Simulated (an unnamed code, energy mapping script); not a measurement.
# CaMn2As2: energy mapping under PBE, part 2 of 2

Wanted: the magnetic order of CaMn2As2, its couplings and an estimate of its ordering temperature, by PBE.

PBE; plane waves, collinear spin, no spin–orbit coupling.

So far. Step 6 (Run 5 (compensated +−−+; cell B, 10 atoms)): The run ends antiferromagnetic, 134.36 meV a magnetic atom below the parallel order of its cell (energies taken at zero occupation width, not the printed F).

In doubt: warnings of the run leave room for a lower electronic state (steps 7, 8, 9, 10), so energies may not be the lowest and differences between runs may mislead.

### 7. Run 6 (parallel; cell C, 10 atoms)

The parallel order again, as the reference for this cell.

This run holds the same structure in another cell (b 6.929 → 4.000 Å, c 8.059 → 13.991 Å, α 115.5 → 90.0°, β 104.4 → 90.0°, γ 90.0 → 120.0°).

Input file input.yaml:

```yaml
crystal:
  lattice:
    - [4.000337713, 0.0, 0.0]
    - [-2.000168856, 3.464394083, 0.0]
    - [0.0, 0.0, 13.99107]
  atoms:
    - { symbol: Ca, position: [0.0, 0.0, 0.0] }
    - { symbol: Ca, position: [0.0, 0.0, 0.5] }
    - { symbol: Mn, position: [0.333333333, 0.666666667, 0.3079345], spin: 3.5 }
    - { symbol: Mn, position: [0.333333333, 0.666666667, 0.8079345], spin: 3.5 }
    - { symbol: Mn, position: [0.666666667, 0.333333333, 0.1920655], spin: 3.5 }
    - { symbol: Mn, position: [0.666666667, 0.333333333, 0.6920655], spin: 3.5 }
    - { symbol: As, position: [0.666666667, 0.333333333, 0.3645495] }
    - { symbol: As, position: [0.666666667, 0.333333333, 0.8645495] }
    - { symbol: As, position: [0.333333333, 0.666666667, 0.1354505] }
    - { symbol: As, position: [0.333333333, 0.666666667, 0.6354505] }
magnetization:
  spin_polarized: true
kpoints:
  mp_grid: { grid: [13, 13, 3] }
hamiltonian:
  xc: pbe
scf:
  occupations: { method: fermi_dirac, width: 0.1 }
output:
  eigenvalues: true
```

On the command line:

```sh
$ dft run input.yaml --threads 8 --pin off --max-ram 61440MiB --backend cuda --events-out ev --progress --plain --runs-dir out --max-vram 78GiB
```

Numbers of over 12 decimals in the logs are rounded to 6 here.

Log:

```text
[...]
Crystal: 10 atoms, lattice volume = 193.899 Å³
Basis set: ecut = 420 eV, 3815 PW (Γ)
Bands: 93, of which v1, the nominal top of the filled ones, is band 70 counted from 1 (69 counted from 0)
Symmetry: 24 space group operations
[...]
k-points: 56 of 507
[...]
Starting moments: Σ|m| = 14 μB on 4 of 10 sites
[...]
Free energy (F): -38658.372737 eV
[...]
Internal energy: -38658.122239 eV  (E = F + TS)
E sigma→0 (E₀):  -38658.247488 eV
Entropy (-TS):   -0.250497 eV (-25.050 meV/atom)
Fermi energy:    11.270827 eV
[...]
--- Band table (eV; the first three rows and the last of 112) ---
[...]
[key lines of the parts left out:]
SCF converged after 14 iterations
Magnetization: 10.5297 μB (75.2649 up, 64.7351 down)
```

Wall time 3.5 s (1 × NVIDIA GB200 with 8 threads of Arm Neoverse V2, shared host); peak memory 1.2 GiB.

The run ends ferromagnetic. For each magnetic atom its energy differs from the parallel run of the first cell by 0.00 meV, an error that one common reference would have brought in.

### 8. Run 7 (compensated +−+−; cell C, 10 atoms)

This order reverses 0 of the 3 neighbours at 2.82 Å, 0 of the 6 neighbours at 4.00 Å and 0 of the 3 neighbours at 4.89 Å, counted for an average magnetic atom.

Edit input.yaml of step 7 so:

```diff
@@ -9,5 +9,5 @@
     - { symbol: Mn, position: [0.333333333, 0.666666667, 0.3079345], spin: 3.5 }
-    - { symbol: Mn, position: [0.333333333, 0.666666667, 0.8079345], spin: 3.5 }
+    - { symbol: Mn, position: [0.333333333, 0.666666667, 0.8079345], spin: -3.5 }
     - { symbol: Mn, position: [0.666666667, 0.333333333, 0.1920655], spin: 3.5 }
-    - { symbol: Mn, position: [0.666666667, 0.333333333, 0.6920655], spin: 3.5 }
+    - { symbol: Mn, position: [0.666666667, 0.333333333, 0.6920655], spin: -3.5 }
     - { symbol: As, position: [0.666666667, 0.333333333, 0.3645495] }
```

Log:

```text
[...]
Crystal: 10 atoms, lattice volume = 193.899 Å³
Basis set: ecut = 420 eV, 3815 PW (Γ)
Bands: 93, of which v1, the nominal top of the filled ones, is band 70 counted from 1 (69 counted from 0)
Symmetry: 12 space group operations
[...]
k-points: 56 of 507
[...]
Starting moments: Σ|m| = 14 μB on 4 of 10 sites
[...]
SCF 1 converged in 15 iterations: F = -38658.501848 eV  dr2 = 1.07e-8
[...]
SCF converged after 15 iterations
[...]
Free energy (F): -38658.501848 eV
[...]
Internal energy: -38658.277642 eV  (E = F + TS)
E sigma→0 (E₀):  -38658.389745 eV
Entropy (-TS):   -0.224206 eV (-22.421 meV/atom)
Fermi energy:    11.260325 eV
[...]
--- Band table (eV; the first three rows and the last of 112) ---
[...]
```

Elapsed: 3.7 s, on 1 × NVIDIA GB200 with 8 threads; peak memory 1.2 GiB.

The run ends antiferromagnetic, 35.56 meV a magnetic atom below the parallel order of its cell (energies taken at zero occupation width, not the printed F).

### 9. Order 8: compensated +−−+, cell C of 10 atoms

This order reverses 3 of the 3 neighbours at 2.82 Å, 0 of the 6 neighbours at 4.00 Å and 3 of the 3 neighbours at 4.89 Å, counted for an average magnetic atom.

Edit input.yaml of step 8 so:

```diff
@@ -10,4 +10,4 @@
     - { symbol: Mn, position: [0.333333333, 0.666666667, 0.8079345], spin: -3.5 }
-    - { symbol: Mn, position: [0.666666667, 0.333333333, 0.1920655], spin: 3.5 }
-    - { symbol: Mn, position: [0.666666667, 0.333333333, 0.6920655], spin: -3.5 }
+    - { symbol: Mn, position: [0.666666667, 0.333333333, 0.1920655], spin: -3.5 }
+    - { symbol: Mn, position: [0.666666667, 0.333333333, 0.6920655], spin: 3.5 }
     - { symbol: As, position: [0.666666667, 0.333333333, 0.3645495] }
```

Log:

```text
[...]
Crystal: 10 atoms, lattice volume = 193.899 Å³
Basis set: ecut = 420 eV, 3815 PW (Γ)
Bands: 93, of which v1, the nominal top of the filled ones, is band 70 counted from 1 (69 counted from 0)
Symmetry: 12 space group operations
[...]
k-points: 56 of 507
[...]
Starting moments: Σ|m| = 14 μB on 4 of 10 sites
[...]
SCF 1 converged in 14 iterations: F = -38659.083775 eV  dr2 = 2.88e-8
[...]
SCF converged after 14 iterations
[...]
Free energy (F): -38659.083775 eV
[...]
Internal energy: -38658.915588 eV  (E = F + TS)
E sigma→0 (E₀):  -38658.999682 eV
Entropy (-TS):   -0.168187 eV (-16.819 meV/atom)
Fermi energy:    11.463238 eV
[...]
--- Band table (eV; the first three rows and the last of 112) ---
[...]
```

Run time: 3.9 s. Hardware: 1 × NVIDIA GB200 with 8 threads; peak memory 1.2 GiB; 13 s of CPU time.

The run ends antiferromagnetic, 188.05 meV a magnetic atom below the parallel order of its cell (energies taken at zero occupation width, not the printed F).

### 10. Uncompensated +++− start in cell C (10 atoms)

This order reverses 1.5 of the 3 neighbours at 2.82 Å, 0 of the 6 neighbours at 4.00 Å and 1.5 of the 3 neighbours at 4.89 Å, counted for an average magnetic atom.

Edit input.yaml of step 9 so:

```diff
@@ -9,5 +9,5 @@
     - { symbol: Mn, position: [0.333333333, 0.666666667, 0.3079345], spin: 3.5 }
-    - { symbol: Mn, position: [0.333333333, 0.666666667, 0.8079345], spin: -3.5 }
-    - { symbol: Mn, position: [0.666666667, 0.333333333, 0.1920655], spin: -3.5 }
-    - { symbol: Mn, position: [0.666666667, 0.333333333, 0.6920655], spin: 3.5 }
+    - { symbol: Mn, position: [0.333333333, 0.666666667, 0.8079345], spin: 3.5 }
+    - { symbol: Mn, position: [0.666666667, 0.333333333, 0.1920655], spin: 3.5 }
+    - { symbol: Mn, position: [0.666666667, 0.333333333, 0.6920655], spin: -3.5 }
     - { symbol: As, position: [0.666666667, 0.333333333, 0.3645495] }
```

Log:

```text
[...]
Crystal: 10 atoms, lattice volume = 193.899 Å³
Basis set: ecut = 420 eV, 3815 PW (Γ)
Bands: 93, of which v1, the nominal top of the filled ones, is band 70 counted from 1 (69 counted from 0)
Symmetry: 6 space group operations
[...]
k-points: 56 of 507 (time reversal used)
[...]
Free energy (F): -38658.774313 eV
[...]
Internal energy: -38658.573395 eV  (E = F + TS)
E sigma→0 (E₀):  -38658.673854 eV
Entropy (-TS):   -0.200918 eV (-20.092 meV/atom)
Fermi energy:    11.348861 eV
[...]
--- Band table (eV; the first three rows and the last of 112) ---
[...]
[key lines of the parts left out:]
SCF converged after 18 iterations
Magnetization: 5.4915 μB (72.7457 up, 67.2543 down)
```

Run time: 4.3 s. Hardware: 1 × NVIDIA GB200 with 8 threads; peak memory 1.2 GiB.

The run ends ferrimagnetic, 106.59 meV a magnetic atom below the parallel order of its cell (energies taken at zero occupation width, not the printed F).

### 11. Mapping onto a Heisenberg model

Each energy difference is a sum of couplings weighted by the pairs that the order reverses. A few near shells are fitted to the differences by least squares. Energies are those extrapolated to zero occupation width, not the free energies F.

The orders that converged (zero: parallel moments in the same cell):

```
                       order  atoms  energy (meV a magnetic atom)  moments (μB)  moments kept as typed  opposed neighbours at 2.82, 4.00, 4.89 Å
          parallel in cell A      5                          0.00          2.53                    yes                                   0, 0, 0
    compensated +− in cell A      5                       -203.41          3.15                    yes                                   3, 0, 3
          parallel in cell B     10                          0.00          2.53                    yes                                   0, 0, 0
  compensated +−+− in cell B     10                        -56.95          2.91                    yes                                   1, 4, 3
  compensated +−−+ in cell B     10                       -134.36          3.17                    yes                                   2, 4, 0
          parallel in cell C     10                          0.00          2.53                    yes                                   0, 0, 0
  compensated +−+− in cell C     10                        -35.56          2.59                    yes                                   0, 0, 0
  compensated +−−+ in cell C     10                       -188.05          3.16                    yes                                   3, 0, 3
uncompensated +++− in cell C     10                       -106.59  2.58 to 3.16                    yes                               1.5, 0, 1.5
```

The Heisenberg fit (each pair counts twice, positive J is ferromagnetic):

```
 pair  distance (Å)  neighbours  J (meV)
Mn–Mn          2.82           3    -33.0
Mn–Mn          4.00           6     2.01
Mn–Mn          4.89           3     3.32
Mn–Mn          5.85           3    -4.24
Mn–Mn          7.00           2    -2.52
```

These orders cannot tell some unfitted shells from fitted ones: the value at 2.82 Å holds J(2.82) + 2 J(6.32) + J(7.09), the value at 4.00 Å holds J(4.00) + J(6.93), the value at 4.89 Å holds J(4.89) − J(7.09) and the value at 5.85 Å holds J(5.85) + J(7.09); other unfitted shells add to the values wholly or in part. No temperature is drawn.

Limits of this fit: moments change by up to 25 % between orders.

### 12. Comparison

The first set of orders, under PBEsol, took 72 s of wall time summed over its finished orders (seed run apart), these 76 s.

```
        quantity  this set  first set
J at 2.82 Å, meV     -33.0      -31.2
J at 4.00 Å, meV      2.01       2.50
J at 4.89 Å, meV      3.32       2.89
J at 5.85 Å, meV     -4.24      -4.13
J at 7.00 Å, meV     -2.52      -2.39
```

The coupling that led in the first set goes from -31.2 to -33.0 meV.

### 13. Results

* lowest order tried: compensated +− in cell A
* largest fitted value (a combination of shells), Mn–Mn at 2.82 Å: -33.0 meV

Of the orders tried, CaMn2As2 prefers the order “compensated +− in cell A” under PBE, with 3 of 3 neighbours at 2.82 Å, 0 of 6 neighbours at 4.00 Å and 3 of 3 neighbours at 4.89 Å opposed. The coupling at 2.82 Å is 1.1 times that of the first set, at 1.1 times the wall time. The largest fitted value is -33 meV, at 2.82 Å. It is a combination of shells that these orders cannot split, so neither its size nor its sign can be laid on that pair alone. The orders also reverse pairs at 6.32, 6.93 and 7.09 Å, which are not fitted, so the fitted values hold their part too. No fitted order reverses the pairs at 8.00 Å, so their coupling is unknown and is set to zero in the model. The 6 differences hold only 5 independent equations for a pair model, so the fit of 5 couplings has none to spare and its small miss tests the pair form alone. In the fitted orders moments change by up to 25 % against the parallel run of the same cell, so a model of fixed spins is doubtful here. Every order is gapless on its mesh at this level. In a metal exchange reaches farther, and a short model of fixed moments is less apt. With a near shell that the orders cannot separate, no temperature is given.

[Logs and program files are shortened in this print: banners, set-up blocks, solver, clock and traceback lines can be left out without a mark of their own.]

[Logs are printed without paths, hosts, clocks, repeated set-up lines and the standing remarks that a program may print on its own settings, such as how far it seeks lower states.]

[Hosts, paths, dates, database ids (printed as entryN), source tags and the programs' standing remarks are cut or masked in the printed files.]

[Where a cell is said to come from a database of computed structures, the database is the Materials Project.]
